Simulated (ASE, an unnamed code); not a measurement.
# A ladder of settings on ThTi2O6 (C2/m) (72 atoms), part 2 of 3

One fixed geometry of ThTi2O6 (C2/m) (72 atoms) is solved on a ladder of settings. A setting counts as converged where the r.m.s. difference of forces stays under 1 % of the r.m.s. force.

unnamed code; Kohn-Sham DFT, PBE, norm-conserving pseudopotentials, plane waves.

The cell: 8 Th, 16 Ti and 48 O. Sampling is at Γ alone, for a cell whose shortest periodic width is 8 Å. The levels lack spin–orbit coupling.

So far. Step 4 (Cutoff 913 eV): Forces differ from the reference by 5.8 meV/Å r.m.s., 0.62 % of their size, within a tolerance of 1 %; the energy by +22 meV/atom and the pressure by -0.058 GPa.

## (5) Dispersion D3(BJ)

Semilocal functionals miss long-range dispersion, so a term for it is added. Such a term doesn't depend on the density, so the levels stay.

This step: Kohn-Sham DFT, PBE+D3(BJ), norm-conserving pseudopotentials, plane waves (unnamed code).

File input.yaml:

```yaml
crystal:
  lattice:
    - [9.822, 0.0, 0.0]
    - [0.0, 7.648, 0.0]
    - [-6.78784, 0.0, 12.32665]
  atoms:
    [... the 72 atom lines of step 2 ...]
kpoints:
  mp_grid: { grid: [1, 1, 1] }
hamiltonian:
  xc: pbe
  pseudopotentials: { kind: nc, accuracy: standard }
  dispersion: d3bj
scf:
  occupations: { method: fixed }
output:
  forces: true
  stress: true
  eigenvalues: true
```

The run is started by

```
$ dft run input.yaml --threads 4 --pin off --max-ram 15872MiB --backend cpu --events-out ev --progress --plain --runs-dir out
```

Numbers of over 12 decimals in the logs are rounded to 6 here.

Output:

```text
[...]
Crystal: 72 atoms, lattice volume = 925.961 Å³
Basis set: ecut = 1142.878222 eV, 81139 PW (Γ), exchange–correlation on 240×180×320 points (8 copies of the dense FFT grid, shifted against one another)
Bands: 400, of which v1, the nominal top of the filled ones, is band 328 counted from 1 (327 counted from 0)
Symmetry: 1 space group operations
[...]
k-points: 1
[...]
SCF iter   1: F=—  HF=-85388.288012 eV  |F-HF|=—  |Δ(HF+E_count)|=         —  Δρ=1.00e-1  dr2=1.85e2  ethr=3.10e-3  ⟨swp⟩=5.0  Hψ=1342  notcnv=0  defer=57
[...]
SCF iter   5: F=—  HF=-85354.250443 eV  |F-HF|=—  |Δ(HF+E_count)|=   1.62e-1  Δρ=4.02e-3  dr2=1.72e-1  ethr=2.69e-4  ⟨swp⟩=2.0  Hψ=554  notcnv=0  defer=49
[...]
SCF iter  13: F=—  HF=-85354.364931 eV  |F-HF|=—  |Δ(HF+E_count)|=   2.38e-7  Δρ=3.01e-6  dr2=1.03e-7  ethr=1.52e-11  ⟨swp⟩=36.0  Hψ=4320  notcnv=0
SCF iter  14: F=-85354.364931 eV  HF=-85354.364931 eV  |F-HF|=1.65e-8  |Δ(HF+E_count)|=   9.43e-8  Δρ=2.10e-6  dr2=4.27e-8  ethr=1.52e-11  ⟨swp⟩=7.0  Hψ=1603  notcnv=0
SCF 1 converged in 14 iterations: F = -85354.364931 eV  dr2 = 4.27e-8
SCF converged after 14 iterations
Free energy (F): -85354.364931 eV
[...]
Internal energy: -85354.364931 eV  (E = F + TS)
E sigma→0 (E₀):  -85354.364931 eV
Fermi energy:    9.467135 eV
[...]
Σ components = -85354.364931   (vs F -85354.364931, Δ=0.00e0)
--- Forces (eV/Å), atoms counted from 1 ---
  atom   1  Th     0.05348210    -0.62878126    -0.30216707
  atom   2  Th     0.06791102     0.36042427    -0.14733217
  atom   3  Ti     1.66903907    -0.35311381     1.50580578
  atom   4  Ti    -0.55936812    -0.39391283    -0.39466600
[...]
atom  72  O      0.80876042    -0.09808064     0.48866355
  max |Σ_I F_I| component: 3.34e-5 eV/Å
--- Stress (GPa, compression-positive) ---
       -1.164597       0.043746       2.482961
        0.043746       1.328502      -0.074228
        2.482961      -0.074228       3.454926
  P = ⅓ Tr σ = 1.2063 GPa (12.063 kbar)
--- Band table (eV) ---
[...]
```

Elapsed: 31 s, on 4 threads of Intel Xeon 6975P-C (Granite Rapids), shared host; peak memory 4.3 GiB.

Forces differ from the reference by 5.8 meV/Å r.m.s., 0.62 % of their size; the pressure by -3.0 GPa.

## (6) Support functions medium

With localised support functions most steps grow linearly with size, though the diagonalisation grows faster unless the density matrix is cut; this run measures error and cost at this size.

This step: Kohn-Sham DFT, PBE, norm-conserving pseudopotentials, localised support functions (medium) (unnamed code).

input.yaml, the sections that differ from step 5:

```yaml
hamiltonian:
  xc: pbe
  pseudopotentials: { kind: nc, accuracy: standard }
scf:
  occupations: { method: fixed }
  eigensolver: { kind: { support_functions: { accuracy: medium } } }
  max_iter: 150
# crystal, kpoints, output: as in step 5
```

Output:

```text
Warning: scf.eigensolver.kind.support_functions: disabling space-group detection — the functions' gradient is summed over unrotated k-points, so no spatial operation reduces the k-mesh or symmetrises the density; time reversal is kept, so that k and −k are solved as one point where they differ and the mesh holds both, and exact exchange and, on two spinor components, a DFT+U term hold to it where the run has them: [...]
settings of this run that can trade accuracy for cost: scf.eigensolver.kind.support_functions [...]
[...]
Crystal: 72 atoms, lattice volume = 925.961 Å³
Basis set: ecut = 1142.878222 eV, 81139 PW (Γ), exchange–correlation on 240×180×360 points (8 copies of the dense FFT grid, shifted against one another)
Bands: 394, of which v1, the nominal top of the filled ones, is band 328 counted from 1 (327 counted from 0)
Symmetry: 1 space group operations
k-points: 1
[...]
SCF iter   1: F=—  HF=-85345.168681 eV  |F-HF|=—  |Δ(HF+E_count)|=         —  Δρ=1.06e-1  dr2=2.09e2  ethr=1.00e-1
[...]
SCF iter  14: F=—  HF=-85337.835145 eV  |F-HF|=—  |Δ(HF+E_count)|=   8.53e-4  Δρ=1.42e-5  dr2=2.51e-6  ethr=1.07e-9  κ⁻¹=1.3e-4(r=7)
SCF iter  15: F=-85337.835840 eV  HF=-85337.835840 eV  |F-HF|=2.81e-8  |Δ(HF+E_count)|=   6.95e-4  Δρ=7.68e-6  dr2=6.74e-7  ethr=3.83e-10
SCF 1 converged in 15 iterations: F = -85337.845945 eV  dr2 = 6.74e-7
SCF converged after 15 iterations
Stability not checked: this state was not tested for a lower state beside it, because the mixer in use, unlike msr1, does not test its closes by its own steps (another_mixer; see scf.mixing.algorithm and scf.lower_state_search)
Free energy (F): -85337.845945 eV
[...]
Internal energy: -85337.845945 eV  (E = F + TS)
E sigma→0 (E₀):  -85337.845945 eV
Fermi energy:    9.467636 eV
[...]
Σ components = -85337.845945   (vs F -85337.845945, Δ=0.00e0)
--- Forces (eV/Å), atoms counted from 1 ---
  atom   1  Th     0.05337538    -0.62938389    -0.30148907
  atom   2  Th     0.06760803     0.36008178    -0.14731903
  atom   3  Ti     1.65356522    -0.35303701     1.50420790
  atom   4  Ti    -0.54158099    -0.39351525    -0.39337863
[...]
atom  72  O      0.81373338    -0.09808385     0.48998638
  max |Σ_I F_I| component: 2.21e-3 eV/Å
--- Stress (GPa, compression-positive) ---
        1.873624       0.043557       2.433818
        0.043557       4.401590      -0.074515
        2.433819      -0.074515       6.382082
  P = ⅓ Tr σ = 4.2191 GPa (42.191 kbar)
--- Band table (eV) ---
[...]
```

Run time: 6.4 min. Hardware: 4 threads; peak memory 12 GiB.

The program notes that the band table was not solved further than the SCF left it and it switched symmetry off.

Keys that differ from the reference: support_functions.accuracy = "medium" and scf.max_iter = 150.

Forces differ from the reference by 0.26 meV/Å r.m.s., 0.027 % of their size, well within a tolerance of 1 %; the energy by -0.70 meV/atom. It took 6.4 min and 15 cycles; the reference's time can't be set against it, since the two runs asked for unlike analyses.

## (7) Cutoff 1427 eV

A higher cutoff tests whether the basis of the reference is converged. It goes from 1142.88 to 1427 eV.

This step: Kohn-Sham DFT, PBE, norm-conserving pseudopotentials, plane waves (unnamed code).

input.yaml, the sections that differ from step 6:

```yaml
scf:
  occupations: { method: fixed }
basis:
  ecutwfc: "1427 eV"
# crystal, kpoints, hamiltonian, output: as in step 6
```

Output:

```text
[...]
Crystal: 72 atoms, lattice volume = 925.961 Å³
Basis set: ecut = 1427 eV, 113319 PW (Γ), exchange–correlation on 250×192×360 points (8 copies of the dense FFT grid, shifted against one another)
Bands: 400, of which v1, the nominal top of the filled ones, is band 328 counted from 1 (327 counted from 0)
Symmetry: 1 space group operations
[...]
k-points: 1
[...]
SCF iter   1: F=—  HF=-85371.729967 eV  |F-HF|=—  |Δ(HF+E_count)|=         —  Δρ=1.00e-1  dr2=1.85e2  ethr=3.10e-3  ⟨swp⟩=5.0  Hψ=1342  notcnv=0  defer=57
[...]
SCF iter   5: F=—  HF=-85337.701366 eV  |F-HF|=—  |Δ(HF+E_count)|=   1.61e-1  Δρ=4.02e-3  dr2=1.72e-1  ethr=2.68e-4  ⟨swp⟩=2.0  Hψ=554  notcnv=0  defer=49
[...]
SCF iter  13: F=—  HF=-85337.814398 eV  |F-HF|=—  |Δ(HF+E_count)|=   1.71e-7  Δρ=3.78e-6  dr2=1.55e-7  ethr=3.05e-10  ⟨swp⟩=2.0  Hψ=636  notcnv=0  defer=45
SCF iter  14: F=-85337.814399 eV  HF=-85337.814399 eV  |F-HF|=1.43e-8  |Δ(HF+E_count)|=   1.21e-7  Δρ=2.15e-6  dr2=4.52e-8  ethr=1.52e-11  ⟨swp⟩=38.0  Hψ=3684  notcnv=0
SCF 1 converged in 14 iterations: F = -85337.814399 eV  dr2 = 4.52e-8
SCF converged after 14 iterations
Free energy (F): -85337.814399 eV
[...]
Internal energy: -85337.814399 eV  (E = F + TS)
E sigma→0 (E₀):  -85337.814399 eV
Fermi energy:    9.467145 eV
[...]
Σ components = -85337.814399   (vs F -85337.814399, Δ=0.00e0)
--- Forces (eV/Å), atoms counted from 1 ---
  atom   1  Th     0.05333251    -0.62847886    -0.30183831
  atom   2  Th     0.06812395     0.35991367    -0.14797018
  atom   3  Ti     1.65323429    -0.35276438     1.50427518
  atom   4  Ti    -0.54163726    -0.39338104    -0.39332525
[...]
atom  72  O      0.81375621    -0.09808701     0.48993972
  max |Σ_I F_I| component: 8.52e-6 eV/Å
--- Stress (GPa, compression-positive) ---
        1.868973       0.043672       2.433406
        0.043672       4.390318      -0.074367
        2.433406      -0.074367       6.374607
  P = ⅓ Tr σ = 4.2113 GPa (42.113 kbar)
--- Band table (eV) ---
[...]
```

Run time: 35 s. Hardware: 4 threads; peak memory 5.7 GiB; 2.3 min of CPU time.

Forces differ from the reference by 0.035 meV/Å r.m.s., 0.0038 % of their size, well within a tolerance of 1 %; the energy by -0.26 meV/atom.

## (8) The ladder side by side

Each row is set against the plane-wave reference (Kohn-Sham DFT, PBE, norm-conserving pseudopotentials, plane waves; r.m.s. force component 0.936 eV/Å). Energies are set beside the reference only for runs with its functional, potentials and electron count. The program adds a Pulay correction for the finite basis to its stress, so pressure follows the cutoff otherwise than in a code without one. Times are for 4 threads of Intel Xeon 6975P-C (Granite Rapids), shared host. The reference's time includes the DOS and grids, which some other runs skip.

| run | Δ force, r.m.s. (meV/Å) | share of r.m.s. force (%) | Δ energy (meV/atom) | Δ pressure (GPa) | Δ gap (eV) | cycles | time | host memory (GiB) |
| --- | --- | --- | --- | --- | --- | --- | --- | --- |
| reference | - | - | - | - | - | 14 | 50 s | 4.4 |
| cutoff 685 eV | 82.5 | 8.82 | 510 | 0.141 | 0.0796 | 14 | 13 s | 2.2 |
| cutoff 913 eV | 5.83 | 0.623 | 22.0 | -0.0576 | 0.0041 | 14 | 18 s | 3.2 |
| dispersion D3(BJ) | 5.78 | 0.617 | - | -3.01 | 0 | 14 | 31 s | 4.3 |
| support functions medium | 0.256 | 0.0274 | -0.696 | 0.0078 | -1.0e-4 | 15 | 6.4 min | 12 |
| cutoff 1427 eV | 0.035 | 0.0038 | -0.258 | 0 | -1.0e-4 | 14 | 35 s | 5.7 |

## (9) What the reference run shows

The comparisons rest on this run, so its electronic structure is set out here.

Neighbours are counted within 2.64 Å (O-Ti), 3.18 Å (O-Th).

Length of the force by element and coordination:

| element | coordination | atoms | mean length of the force (eV/Å) | spread | least | most |
| --- | --- | --- | --- | --- | --- | --- |
| O | all | 48 | 1.65 | 0.350 | 0.844 | 2.28 |
| O | 3 | 32 | 1.56 | 0.382 | 0.844 | 2.28 |
| O | 4 | 16 | 1.84 | 0.157 | 1.58 | 2.21 |
| Th | all | 8 | 0.616 | 0.233 | 0.187 | 0.973 |
| Ti | all | 16 | 1.67 | 0.521 | 0.776 | 2.64 |

Löwdin charges by element and coordination (they lack the spilled electrons, 0.022 e an atom on average):

| element | coordination | atoms | mean charge (e) | spread | least | most |
| --- | --- | --- | --- | --- | --- | --- |
| O | all | 48 | -0.621 | 0.0597 | -0.708 | -0.539 |
| O | 3 | 32 | -0.582 | 0.0263 | -0.625 | -0.539 |
| O | 4 | 16 | -0.7 | 0.0059 | -0.708 | -0.688 |
| Th | all | 8 | 1.25 | 0.0159 | 1.22 | 1.27 |
| Ti | all | 16 | 1.34 | 0.0056 | 1.33 | 1.35 |

Density of states as counts of states in windows of 1 eV (from the Fermi level), total and the larger projections:

| from (eV) | to (eV) | total | O p | Ti d | Th f | Th p |
| --- | --- | --- | --- | --- | --- | --- |
| -14 | -13 | 21.9 | 0.9 | 0.5 | 0.1 | 13.6 |
| -13 | -12 | 10.1 | 0.5 | 0.2 | 0.1 | 5.7 |
| -12 | -5 | 0.0 | 0.0 | 0.0 | 0.0 | 0.0 |
| -5 | -4 | 25.7 | 17.9 | 4.7 | 0.0 | 0.0 |
| -4 | -3 | 69.2 | 49.1 | 12.2 | 0.4 | 0.3 |
| -3 | -2 | 58.3 | 44.6 | 8.2 | 1.5 | 0.8 |
| -2 | -1 | 68.2 | 57.3 | 5.2 | 1.7 | 0.8 |
| -1 | 0 | 64.6 | 58.5 | 1.7 | 1.7 | 0.7 |
| 0 | 1 | 1.9 | 1.7 | 0.0 | 0.1 | 0.1 |
| 1 | 2 | 0.0 | 0.0 | 0.0 | 0.0 | 0.0 |
| 2 | 3 | 0.2 | 0.0 | 0.1 | 0.0 | 0.0 |
| 3 | 4 | 46.1 | 4.9 | 37.1 | 2.2 | 0.0 |
| 4 | 5 | 60.8 | 8.4 | 36.5 | 13.0 | 0.0 |

With fixed occupations the program's Fermi level is the highest filled level; weight inside the gap is the broadening of levels at its edges.

Between -26 and -14 eV lie 112 more states.

The stored curve holds about 432 of the 656 electrons; the rest, give or take the few that broadening carries across the Fermi level, lie in deeper levels below its range.

The levels nearest the highest filled one (over half full), pooled over k-points and spins:

| level less the highest filled one (eV) | occupation |
| --- | --- |
| -0.333 | 2 |
| -0.306 | 2 |
| -0.160 | 2 |
| -0.142 | 2 |
| -0.0679 | 2 |
| 0 | 2 |
| 3.18 | 0 |
| 3.22 | 0 |
| 3.23 | 0 |
| 3.27 | 0 |
| 3.37 | 0 |
| 3.43 | 0 |

Electrostatic potential energy in the ac plane at fractional y = 0.000, with atoms of Th and Ti and O within 0.2 Å of it. With pseudopotentials it is smooth inside the atoms' cores, unlike the true potential.

Values in eV, 13 rows by 16 columns, each cell a mean:
```
-41  -3  12  14   5 -42 -12  12  13  15  15  15  13   6 -23 -60
-24  -4   5  -9  -4   2  13  15  16  16  16  14  12  11   8   3
-20  -8 -77 -79  -6  12  15  16  16  16  -5 -45  -2  10   9  -1
  3   3  -5   3 -27 -23  13  16  16  15   8   2 -32 -70 -18   4
-12  11  12  10  -2  11  16  16  16  15  11  -2 -43 -29  -2 -43
-40 -26   3  12  15  16  16  15  13   5 -40 -14  12  14  10 -10
-46 -34   7  13  14  -2   1  12  13   8   4  14  14   9 -20 -72
 -6   7  13  11  -3 -36   1  14  15  16  16  15  14   8  -6 -22
-48 -12 -38 -58  -7  11  15  16  16  16  11 -13   4  13  12  -2
  7 -10 -56 -26   2  -3  13  17  17  15  -8 -25   0 -17  -6   7
-15  10  11  10 -27 -20  14  16  16  16  13   1 -63 -83 -16 -25
 -1   2   8  13  15  16  16  15  15  13  -4 -11   0   8   6 -15
-55 -50   3  12  15  15  13  13  13   4 -31  -2  14  12  -1 -43
```
Columns run along a (9.8 Å; values clipped at the 3rd and 97th percentile), rows up along c (14.1 Å). Atoms in or near the plane, at fractional coordinates: Th at (0.00, 0.00), Ti at (0.82, 0.19), Ti at (0.17, 0.30), O at (0.30, 0.21), O at (0.70, 0.29), O at (0.97, 0.16), O at (0.02, 0.34), O at (0.66, 0.06), O at (0.34, 0.44), Th at (0.00, 0.50), Ti at (0.81, 0.69), Ti at (0.18, 0.80), O at (0.30, 0.70), O at (0.70, 0.79) and more.

Valence density in the ac plane at fractional y = 0.000, with atoms of Th and Ti and O within 0.2 Å of it. It is the smooth field of the valence electrons, not physical close to the nuclei.

Ten even steps from '0' (0.01 × 1e0 e/Å³) to '9' (8.20 × 1e0 e/Å³), each cell a mean:
```
7510000014530000000000000288
1000000146510000000000000122
1220000121000000000000000000
6631255200000000000011000003
4213868200000000002563000013
0003641011000000013531001000
1100000356200000000001576100
5200002553000000000016874135
3000000100000000000012310255
0000000000000000012320000011
5531000000000000145520000002
4951000000000000133100000148
7510000013520000000000000288
1000000146510000000000000122
1220000122000000000000000000
6631254100000000000121000003
4314877100000000002563000013
0014641011100000013531001000
1000000256300000000001577200
5200001453000000000005974125
3100000000000000000012310255
0000000000000000003421000111
5531000000000000146620000002
4951000000000000122100000148
```
Columns run along a (9.8 Å), rows up along c (14.1 Å). Atoms in or near the plane, at fractional coordinates: Th at (0.00, 0.00), Ti at (0.82, 0.19), Ti at (0.17, 0.30), O at (0.30, 0.21), O at (0.70, 0.29), O at (0.97, 0.16), O at (0.02, 0.34), O at (0.66, 0.06), O at (0.34, 0.44), Th at (0.00, 0.50), Ti at (0.81, 0.69), Ti at (0.18, 0.80), O at (0.30, 0.70), O at (0.70, 0.79) and more.

Mean Löwdin charges: O -0.62, Th +1.25, Ti +1.34 e. The largest share in the top eV of filled states is O p (91 % of the projected weight), and in the lowest eV of empty states Ti d (79 % of the projected weight).

[end of part 2 of 3]

[Logs are printed without paths, hosts, clocks, repeated set-up lines and the standing remarks that a program may print on its own settings, such as how far it seeks lower states.]

[Hosts, paths, dates, database ids (printed as entryN), source tags and the programs' standing remarks are cut or masked in the printed files.]
